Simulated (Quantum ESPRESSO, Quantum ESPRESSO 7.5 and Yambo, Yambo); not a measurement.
# Diamond (Fd-3m, 2 atoms a cell): G0W0 on several meshes in Yambo

Aim: the GW shift of Diamond (Fd-3m, 2 atoms a cell) against the k mesh.

Calculated with Quantum ESPRESSO 7.5 and Yambo 5.3.0; PBE and many-body steps on it, plane waves.

### 1. Set-up

It takes space group Fd-3m (No. 227, cubic). The conventional cell has a = 3.567 Å, b = 3.567 Å, c = 3.567 Å, α = 90.00°, β = 90.00°, γ = 90.00°. Nearest to C lie 4 C at 1.54 Å.

The cell and positions come from the Crystallography Open Database and are kept as given unless a step says otherwise.

### 2. Empty states on the mesh, 4×4×4 mesh, 37 bands

This step: Quantum ESPRESSO 7.5; DFT, PBE, plane waves, norm-conserving pseudopotentials.

The sums over transitions need many empty states on a uniform mesh; this step solves for them.

File pw.in:

```
&control
  calculation = 'nscf'
  prefix = 'x'
  outdir = 'o'
  pseudo_dir = 'pseudo'
/
&system
  ibrav = 0
  nat = 2
  ntyp = 1
  ecutwfc = 74.0
  nbnd = 37
  force_symmorphic = .true.
/
&electrons
  conv_thr = 1e-9
  electron_maxstep = 80
  diago_full_acc = .true.
  diago_thr_init = 5e-6
/
ATOMIC_SPECIES
  C 12.011 C.upf
CELL_PARAMETERS angstrom
  -0.0000000000 1.7833700000 1.7833700000
  1.7833700000 -0.0000000000 1.7833700000
  1.7833700000 1.7833700000 0.0000000000
ATOMIC_POSITIONS crystal
  C 0.0000000000 0.0000000000 0.0000000000
  C 0.2500000000 0.2500000000 0.2500000000
K_POINTS automatic
  4 4 4 0 0 0
```

Run with:

```
$ OMP_NUM_THREADS=1 mpirun -n 4 pw.x -nk 4 -in pw.in > pw.out
```

Log:

```text
Program PWSCF v.7.5 starts

     This program is part of the open-source Quantum ESPRESSO suite
     for quantum simulation of materials; please cite
         "P. Giannozzi et al., J. Phys.:Condens. Matter 21 395502 (2009);
         "P. Giannozzi et al., J. Phys.:Condens. Matter 29 465901 (2017);
         "P. Giannozzi et al., J. Chem. Phys. 152 154105 (2020);
     in publications or presentations arising from this work. More details at

     Atomic positions and unit cell read from directory:
     o/x.save/

     Message from routine setup:
[...]
k =-0.3536-0.3536 0.3536 (   832 PWs)   bands (ev):

[...]
66.7627  69.8699  70.5851  70.5851  73.3948  73.3948  76.6292  78.5829
    87.0318  87.0318  90.0762  90.0762  93.5612  96.7976  98.9042  98.9042
   101.0125 101.1907 110.0541 110.0541 115.8011

          k = 0.3536 0.0000 0.0000 (   833 PWs)   bands (ev):

     [... further k-points ...]

     highest occupied, lowest unoccupied level (ev):    13.3585   17.8488

     XML data file, pseudopotentials, collected wavefunctions

=------------------------------------------------------------------------------=
   JOB DONE.
=------------------------------------------------------------------------------=
```

Wall time 1.1 s (4 MPI ranks of Arm Neoverse V1, shared host); peak memory 0.05 GiB; 4 s of CPU time.

Numbers from this step:

| Quantity | Value |
| --- | --- |
| gap | 4.490 eV |
| k of the valence top | 0, 0, 0 |
| k of the conduction bottom | 0, 0.25, 0.25 |
| least direct gap | 5.626 eV |
| k points computed | 8 |
| lowest point of the top converged band, above the valence top | 97.6782 eV |

On this mesh the gap is 4.490 eV.

The density comes from a self-consistent run that is not shown.

### 3. Conversion and set-up

This step: Yambo 5.3.0; conversion and set-up on PBE, plane waves, norm-conserving pseudopotentials.

The states are converted to the many-body program's format and the q mesh is built.

Run with:

```
$ (cd o/x.save; p2y > p2y.log; mv SAVE ../..); yambo > setup.log
```

Log:

```text
 Yambo, version 5.3.0

 [02] CORE Variables Setup
 =========================

  [02.01] Unit cells
  ==================

  Cell kind             :  FCC
  Atoms in the cell     :  C
  number of C  atoms    :  2

  List of atomic masses
  Mass of C     :  12.01100

  List of atomic coordinates    : [cc]
  C1       :  0.000000  0.000000  0.000000  order 1
  C2       :  1.685040  1.685040  1.685040  order 2

  Alat factors          :  3.370081  3.370081  3.370081 [a.u.]
  Direct lattice volume :  76.55102 [a.u.]
  Direct lattice vectors:  A[ 1 ]  A[ 2 ]  A[ 3 ]
[...]
==========================================

 IBZ Q-points                                      :   8
 BZ  Q-points                                      :   64

 K/Q-points units:
 rlu = crystal or reduced units; cc = cartesian coordinates; iku = interal k-units

 Q [1]          [rlu]:  0.000000  0.000000  0.000000
 Q [2]          [rlu]:  0.24465E-17  0.24465E-17  0.25000
 Q [3]          [rlu]:  0.84430E-16  0.84430E-16 -0.50000
[...]
Q [7]          [rlu]: -0.26084E-18 -0.50000     -0.50000
 Q [8]          [rlu]:  0.250000 -0.500000 -0.250000

  [03.01] X indexes
  =================

   [03.01.01] Sigma indexes
   ========================

 [06] Game Over & Game summary
```

### 4. 4×4×4

Now the one-shot GW correction: screening in the RPA, then the self-energy of the levels asked for.

This step: G0W0 on PBE, plane waves, norm-conserving pseudopotentials.

File gw13.in:

```
HF_and_locXC
gw0
dyson
ppa
em1d
rim_cut
RandQpts= 1000000
RandGvec= 1 RL
EXXRLvcs= 74 Ry
VXCRLvcs= 296 Ry
Chimod= "HARTREE"
% BndsRnXp
 1 | 37 |
%
NGsBlkXp= 15.5 Ry
% LongDrXp
 1 | 1 | 1 |
%
% GbndRnge
 1 | 37 |
%
DysSolver= "n"
ExtendOut
PPAPntXp= 27.21138 eV
% QPkrange
 1 | 1 | 3 | 6 |
 4 | 4 | 3 | 6 |
%
```

Run with:

```
$ OMP_NUM_THREADS=1 mpirun -n 4 yambo -F gw13.in -J gw13 -C gw13 > gw13.log
```

Log:

```text
 Yambo, version 5.3.0

 [02] CORE Variables Setup
 =========================

  [... cell, symmetries and grids as in the set-up ...]

  [02.05] Energies & Occupations
  ==============================

  [X] === General ===
  [X] Electronic Temperature                        :  0.000000  0.000000 [eV K]
  [X] Bosonic    Temperature                        :  0.000000  0.000000 [eV K]
  [X] Finite Temperature mode                       : no
  [X] El. density                                   :  0.70524E+24 [cm-3]
  [X] Fermi Level                                   :  13.35851 [eV]

  [X] === Gaps and Widths ===
  [X] Conduction Band Min                           :  4.490245 [eV]
  [X] Valence Band Max                              :  0.000000 [eV]
  [X] Filled Bands                                  :   4
  [X] Empty Bands                                   :    5   37
  [X] Direct Gap                                    :  5.625541 [eV]
  [X] Direct Gap localized at k                     :  1
  [X] Indirect Gap                                  :  4.490245 [eV]
  [X] Indirect Gap between kpts                     :   1   4
  [X] Last valence band width                       :  8.331933 [eV]
  [X] 1st conduction band width                     :  6.194288 [eV]

 [03] Transferred momenta grid and indexing
 ==========================================

 IBZ Q-points                                      :   8
 BZ  Q-points                                      :   64

 K/Q-points units:
 rlu = crystal or reduced units; cc = cartesian coordinates; iku = interal k-units

 Q [1]          [rlu]:  0.000000  0.000000  0.000000
 Q [2]          [rlu]:  0.24465E-17  0.24465E-17  0.25000
 Q [3]          [rlu]:  0.84430E-16  0.84430E-16 -0.50000
 Q [4]          [rlu]:  0.13042E-18  0.25000      0.25000
 Q [5]          [rlu]:  0.19352E-16  0.25000      0.50000
 Q [6]          [rlu]:  0.84430E-16  0.25000     -0.25000
 Q [7]          [rlu]: -0.26084E-18 -0.50000     -0.50000
 Q [8]          [rlu]:  0.250000 -0.500000 -0.250000

 [04] Coloumb potential Random Integration (RIM)
 ===============================================

  [04.01] RIM initialization
  ==========================

  * Diagonal components only detected *

  8 x (sBL volume)        :  0.405041 [a.u.]
  sBZ random points       :  1000000
  Points outside the sBZ  :   7987327
  RL volume               :  3.240325 [a.u.]
  Integrated volume       :  3.245467 [a.u.]

  [04.02] RIM integrals
  =====================

  Gamma point sphere radius             :  0.134210 [a.u.]
  Points outside the sphere             :   799513
  [Int_sBZ(q=0) 1/q^2]*(Vol_sBZ)^(-1/3) =:  7.764325
                                 should be <:  7.795600

  Summary of Coulomb integrals for non-metallic bands |Q|[au] RIM/Bare

  Q [1] 0.100000E-4 0.995988 * Q [2] 0.403655 1.066317
  Q [4] 0.466100 1.065091 * Q [6] 0.659166 1.027759
  Q [5] 0.772940 1.020584 * Q [3] 0.807310 1.018268
  Q [7] 0.932201 1.014689 * Q [8] 1.042232 1.011648

 [05] Dipoles
 ============

  [05.01] Setup: observables and procedures
  =========================================

 [06] Dynamic Dielectric Matrix (PPA)
 ====================================

 [WR./gw13//ndb.pp]--------------------------------------------------------------
  Brillouin Zone Q/K grids (IBZ/BZ)                :    8   64    8   64
  RL vectors                                       :  1139 [WF]
  Coulomb cutoff potential                         : none
  Electronic Temperature                           :  0.000000 [K]
  Bosonic    Temperature                           :  0.000000 [K]
  PPA    diel. fun.  energies                      : Perdew, Burke & Ernzerhof(X)+Perdew, Burke & Ernzerhof(C)
  wavefunctions                                    : Perdew, Burke & Ernzerhof(X)+Perdew, Burke & Ernzerhof(C)
  Global Gauge                                     : length
  X matrix size                                    :   89
  X band range                                     :    1   37
  X e/h energy range                               : -1.000000 -1.000000 [eV]
  X Time ordering                                  : R
  X Hxc Kernel                                     : HARTREE
  X Drude frequency                                :  0.000000  0.000000
  X poles                                          :  100.0000 [o/o]
  RL vectors in the sum                            :  1139
  [r,Vnl] included                                 : yes
  Field direction                                  :  0.577350E-5  0.577350E-5  0.577350E-5
  BZ energy Double Grid                            : no
  BZ energy DbGd points                            : 0
  BZ Q point size factor                           : -1.000000
  X Optical Averaged directions                    : none

 [07] Local Exchange-Correlation + Non-Local Fock
 ================================================

 [VXC] Plane waves :   6615
 [EXS] Plane waves :   893

 QP @ state[ 1 ] K range:  1  1
 QP @ state[ 1 ] b range:   3   6
 QP @ state[ 2 ] K range:   4   4
 QP @ state[ 2 ] b range:   3   6

 [xc] Functional : Perdew, Burke & Ernzerhof(X)+Perdew, Burke & Ernzerhof(C)
 [xc] LIBXC used to calculate xc functional
  PP Number of Atomic Species                      :  1
  NLCC RL compoments                               :   6615
  PP Number of Atomic Species                      :  1
  NLCC RL compoments                               :   6615

 [xc] E_xc :  -3.562180 [Ha]
      E_xc :  -7.124360 [Ry]

  Local XC kind (lXC) : Perdew, Burke & Ernzerhof(X)+Perdew, Burke & Ernzerhof(C)
  Non-Local XC kind (nlXC) : Hartree-Fock

  Corrections @ K [1] :  [eV]
 <3|nlXC|3> = -19.36074 -0.13741E-16 <3|lXC|3> = -16.97376  0.18882E-15
 <4|nlXC|4> = -19.36072 -0.87407E-18 <4|lXC|4> = -16.97376 -0.75527E-15
 <5|nlXC|5> = -9.369877  0.55533E-17 <5|lXC|5> = -15.64444 -0.37763E-15
 <6|nlXC|6> = -9.369376 -0.41615E-17 <6|lXC|6> = -15.64444  0.000000

  Corrections @ K [4] :  [eV]
 <3|nlXC|3> = -19.86309 -0.12182E-16 <3|lXC|3> = -16.14600  0.000000
 <4|nlXC|4> = -19.86429 -0.17593E-16 <4|lXC|4> = -16.14600 -0.28323E-15
 <5|nlXC|5> = -8.960042  0.35052E-17 <5|lXC|5> = -14.68141 -0.18882E-15
 <6|nlXC|6> = -6.709838  0.56458E-17 <6|lXC|6> = -13.61481 -0.47204E-16

 [08] Dyson equation: Newton solver
 ==================================

  [08.01] G0W0 (W PPA)
  ====================

  [  GW  ] Bands range     :    1   37
  [GW/PPA] G damping       :  0.100000 [eV]

  QP @ state[ 1 ] K range:  1  1
  QP @ state[ 1 ] b range:   3   6
  QP @ state[ 2 ] K range:   4   4
  QP @ state[ 2 ] b range:   3   6

   Sc/G bands                                       :    1   37
   Sc/G damping                                     :  0.100000 ev
   Sc bands terminator                              : no
   Sx RL components                                 :   893

   QP @ state[ 1 ] K range                          :  1  1
   QP @ state[ 1 ] b range                          :   3   6
   QP @ state[ 2 ] K range                          :   4   4
   QP @ state[ 2 ] b range                          :   3   6
   GF energies kind                                 : Perdew, Burke & Ernzerhof(X)+Perdew, Burke & Ernzerhof(C)
   GF WF`s kind                                     : Perdew, Burke & Ernzerhof(X)+Perdew, Burke & Ernzerhof(C)
   Xs energies kind                                 : Perdew, Burke & Ernzerhof(X)+Perdew, Burke & Ernzerhof(C)
   Xs WF`s kind                                     : Perdew, Burke & Ernzerhof(X)+Perdew, Burke & Ernzerhof(C)

 [11] Game Over & Game summary
```

Numbers from this step:

```yaml
g0w0_gap_on_the_points_computed: 5.837 eV
starting_gap_on_the_mesh: 4.490 eV
k_of_the_valence_top: 0, 0, 0
k_of_the_conduction_bottom: 0, 0.25, 0.25
least_direct_g0w0_gap_on_the_computed_points: 7.340 eV
z_at_the_valence_top: 0.8314
z_at_the_conduction_bottom: 0.8380
```

The gap on the mesh goes from 4.49 eV to 5.84 eV, a correction of +1.35 eV.

### 5. Empty states on the mesh, 8×8×8 mesh, 37 bands

This step: Quantum ESPRESSO 7.5; DFT, PBE, plane waves, norm-conserving pseudopotentials.

pw.in, as its differences from that of step 2:

```diff
@@ -30,2 +30,2 @@
 K_POINTS automatic
-  4 4 4 0 0 0
+  8 8 8 0 0 0
```

Run with:

```
$ OMP_NUM_THREADS=1 mpirun -n 4 pw.x -nk 4 -in pw.in > pw.out
```

Log:

```text
[banner, memory and clock lines left out]
Program PWSCF v.7.5 starts

     Atomic positions and unit cell read from directory:
     o/x.save/

     Message from routine setup:
     using ibrav=0 with symmetry is DISCOURAGED, use correct ibrav instead

     G-vector sticks info

     bravais-lattice index     =            0
     lattice parameter (alat)  =       4.7660  a.u.
     unit-cell volume          =      76.5510 (a.u.)^3
     number of atoms/cell      =            2
     number of atomic types    =            1
     number of electrons       =         8.00
[...]
113.0876 118.6596 118.6596 118.6597 119.2998

          k = 0.0884 0.0884-0.0884 (   833 PWs)   bands (ev):

[...]
112.4327 112.4327 112.8835 113.4171 113.4171

          k = 0.1768 0.1768-0.1768 (   821 PWs)   bands (ev):

[...]
56.9616  58.0723  72.7373  72.7373  82.4748  83.6347  83.6347  88.5572
    88.5572  89.8818  91.0575  95.0903  96.4409  96.4409 105.0543 106.1719
   106.1719 108.8279 108.8279 109.2697 112.1956

          k = 0.2652 0.2652-0.2652 (   820 PWs)   bands (ev):

     [... further k-points ...]

     highest occupied, lowest unoccupied level (ev):    13.3585   17.5486

     XML data file, pseudopotentials, collected wavefunctions
```

It took 2.2 s on 4 MPI ranks; peak memory 0.17 GiB; 8.4 s of CPU time.

This step gave:

| Property | Result |
| --- | --- |
| gap | 4.190 eV |
| k of the valence top | 0, 0, 0 |
| k of the conduction bottom | 0, 0.375, 0.375 |
| least direct gap | 5.626 eV |
| k points computed | 29 |
| lowest point of the top converged band, above the valence top | 97.6782 eV |

On this mesh the gap is 4.190 eV.

### 6. Conversion and set-up

This step: Yambo 5.3.0; conversion and set-up on PBE, plane waves, norm-conserving pseudopotentials.

Run with:

```
$ (cd o/x.save; p2y > p2y.log; mv SAVE ../..); yambo > setup.log
```

Log:

```text
 Yambo, version 5.3.0

 [02] CORE Variables Setup
 =========================

  [02.01] Unit cells
  ==================

  Cell kind             :  FCC
  Atoms in the cell     :  C
  number of C  atoms    :  2

  List of atomic masses
  Mass of C     :  12.01100

  List of atomic coordinates    : [cc]
  C1       :  0.000000  0.000000  0.000000  order 1
  C2       :  1.685040  1.685040  1.685040  order 2

  Alat factors          :  3.370081  3.370081  3.370081 [a.u.]
  Direct lattice volume :  76.55102 [a.u.]
  Direct lattice vectors:  A[ 1 ]  A[ 2 ]  A[ 3 ]
[...]
Q [ 1]         [rlu]:  0.000000  0.000000  0.000000
 Q [ 2]         [rlu]: -0.21107E-16 -0.21107E-16  0.12500
 Q [ 3]         [rlu]:  0.24465E-17  0.24465E-17  0.25000
[...]
Q [ 8]         [rlu]:  0.24465E-17  0.12500      0.37500
 Q [ 9]         [rlu]:  0.26352E-18  0.12500      0.50000
 Q [10]         [rlu]:  0.84430E-16  0.12500     -0.37500
     [... 17 further rows ...]
 Q [28]         [rlu]:  0.125000 -0.500000 -0.375000
 Q [29]         [rlu]:  0.250000 -0.500000 -0.250000

  [03.01] X indexes
  =================

   [03.01.01] Sigma indexes
   ========================

 [06] Game Over & Game summary
```

### 7. 8×8×8

This step: G0W0 on PBE, plane waves, norm-conserving pseudopotentials.

gw14.in, as its differences from gw13.in of step 4:

```diff
@@ -26,3 +26,3 @@
  1 | 1 | 3 | 6 |
- 4 | 4 | 3 | 6 |
+ 18 | 18 | 3 | 6 |
 %
```

Run with:

```
$ OMP_NUM_THREADS=1 mpirun -n 4 yambo -F gw14.in -J gw14 -C gw14 > gw14.log
```

Log:

```text
 Yambo, version 5.3.0

 [02] CORE Variables Setup
 =========================

  [... cell, symmetries and grids as in the set-up ...]

  [02.05] Energies & Occupations
  ==============================

  [X] === General ===
  [X] Electronic Temperature                        :  0.000000  0.000000 [eV K]
  [X] Bosonic    Temperature                        :  0.000000  0.000000 [eV K]
  [X] Finite Temperature mode                       : no
  [X] El. density                                   :  0.70524E+24 [cm-3]
  [X] Fermi Level                                   :  13.35851 [eV]

  [X] === Gaps and Widths ===
  [X] Conduction Band Min                           :  4.190041 [eV]
  [X] Valence Band Max                              :  0.000000 [eV]
  [X] Filled Bands                                  :   4
  [X] Empty Bands                                   :    5   37
  [X] Direct Gap                                    :  5.625541 [eV]
  [X] Direct Gap localized at k                     :  1
  [X] Indirect Gap                                  :  4.190041 [eV]
  [X] Indirect Gap between kpts                     :   1  18
  [X] Last valence band width                       :  8.331933 [eV]
  [X] 1st conduction band width                     :  6.494492 [eV]

 [03] Transferred momenta grid and indexing
 ==========================================

 IBZ Q-points                                      :  29
 BZ  Q-points                                      :   512

 K/Q-points units:
 rlu = crystal or reduced units; cc = cartesian coordinates; iku = interal k-units

 Q [ 1]         [rlu]:  0.000000  0.000000  0.000000
 Q [ 2]         [rlu]: -0.21107E-16 -0.21107E-16  0.12500
 Q [ 3]         [rlu]:  0.24465E-17  0.24465E-17  0.25000
[...]
NLCC RL compoments                               :   6615
  PP Number of Atomic Species                      :  1
  NLCC RL compoments                               :   6615

 [xc] E_xc :  -3.558532 [Ha]
      E_xc :  -7.117063 [Ry]

  Local XC kind (lXC) : Perdew, Burke & Ernzerhof(X)+Perdew, Burke & Ernzerhof(C)
  Non-Local XC kind (nlXC) : Hartree-Fock

  Corrections @ K [1] :  [eV]
 <3|nlXC|3> = -19.19680 -0.76867E-17 <3|lXC|3> = -16.96249  0.000000
 <4|nlXC|4> = -19.19680  0.16293E-16 <4|lXC|4> = -16.96249  0.000000
 <5|nlXC|5> = -9.589942  0.35428E-18 <5|lXC|5> = -15.64309  0.75527E-15
[...]
Corrections @ K [18] :  [eV]
[...]
<5|nlXC|5> = -8.709005  0.18040E-17 <5|lXC|5> = -14.09411  0.37763E-15
 <6|nlXC|6> = -7.330673  0.21242E-17 <6|lXC|6> = -13.23823  0.94408E-16

 [08] Dyson equation: Newton solver
 ==================================

  [08.01] G0W0 (W PPA)
  ====================

  [  GW  ] Bands range     :    1   37
  [GW/PPA] G damping       :  0.100000 [eV]

  QP @ state[ 1 ] K range:  1  1
  QP @ state[ 1 ] b range:   3   6
  QP @ state[ 2 ] K range:  18  18
  QP @ state[ 2 ] b range:   3   6

   Sc/G bands                                       :    1   37
   Sc/G damping                                     :  0.100000 ev
   Sc bands terminator                              : no
   Sx RL components                                 :   893

   QP @ state[ 1 ] K range                          :  1  1
   QP @ state[ 1 ] b range                          :   3   6
   QP @ state[ 2 ] K range                          :  18  18
   QP @ state[ 2 ] b range                          :   3   6
   GF energies kind                                 : Perdew, Burke & Ernzerhof(X)+Perdew, Burke & Ernzerhof(C)
   GF WF`s kind                                     : Perdew, Burke & Ernzerhof(X)+Perdew, Burke & Ernzerhof(C)
   Xs energies kind                                 : Perdew, Burke & Ernzerhof(X)+Perdew, Burke & Ernzerhof(C)
   Xs WF`s kind                                     : Perdew, Burke & Ernzerhof(X)+Perdew, Burke & Ernzerhof(C)

 [11] Game Over & Game summary
```

Numbers from this step:

```
G0W0 gap on the points computed              : 5.417 eV
starting gap on the mesh                     : 4.190 eV
k of the valence top                         : 0, 0, 0
k of the conduction bottom                   : 0, 0.375, 0.375
least direct G0W0 gap on the computed points : 7.377 eV
Z at the valence top                         : 0.8323
Z at the conduction bottom                   : 0.8422
```

Against G0W0 in Yambo (4×4×4 mesh, 37 bands, screening to 210.9 eV, Godby-Needs plasmon pole), the gap moves by −0.420 eV.

(Continued in part 2 of 2.)

[Paths, hosts, dates, memory and timing lines, banners, echoed tables and standing remarks are left out of the program output.]

[Logs are printed without paths, hosts, clocks, repeated set-up lines and the standing remarks that a program may print on its own settings, such as how far it seeks lower states.]

[Runs of the session that timed out or met a known fault of the program may be left out.]

[Hosts, paths, dates, database ids (printed as entryN), source tags and the programs' standing remarks are cut or masked in the printed files.]
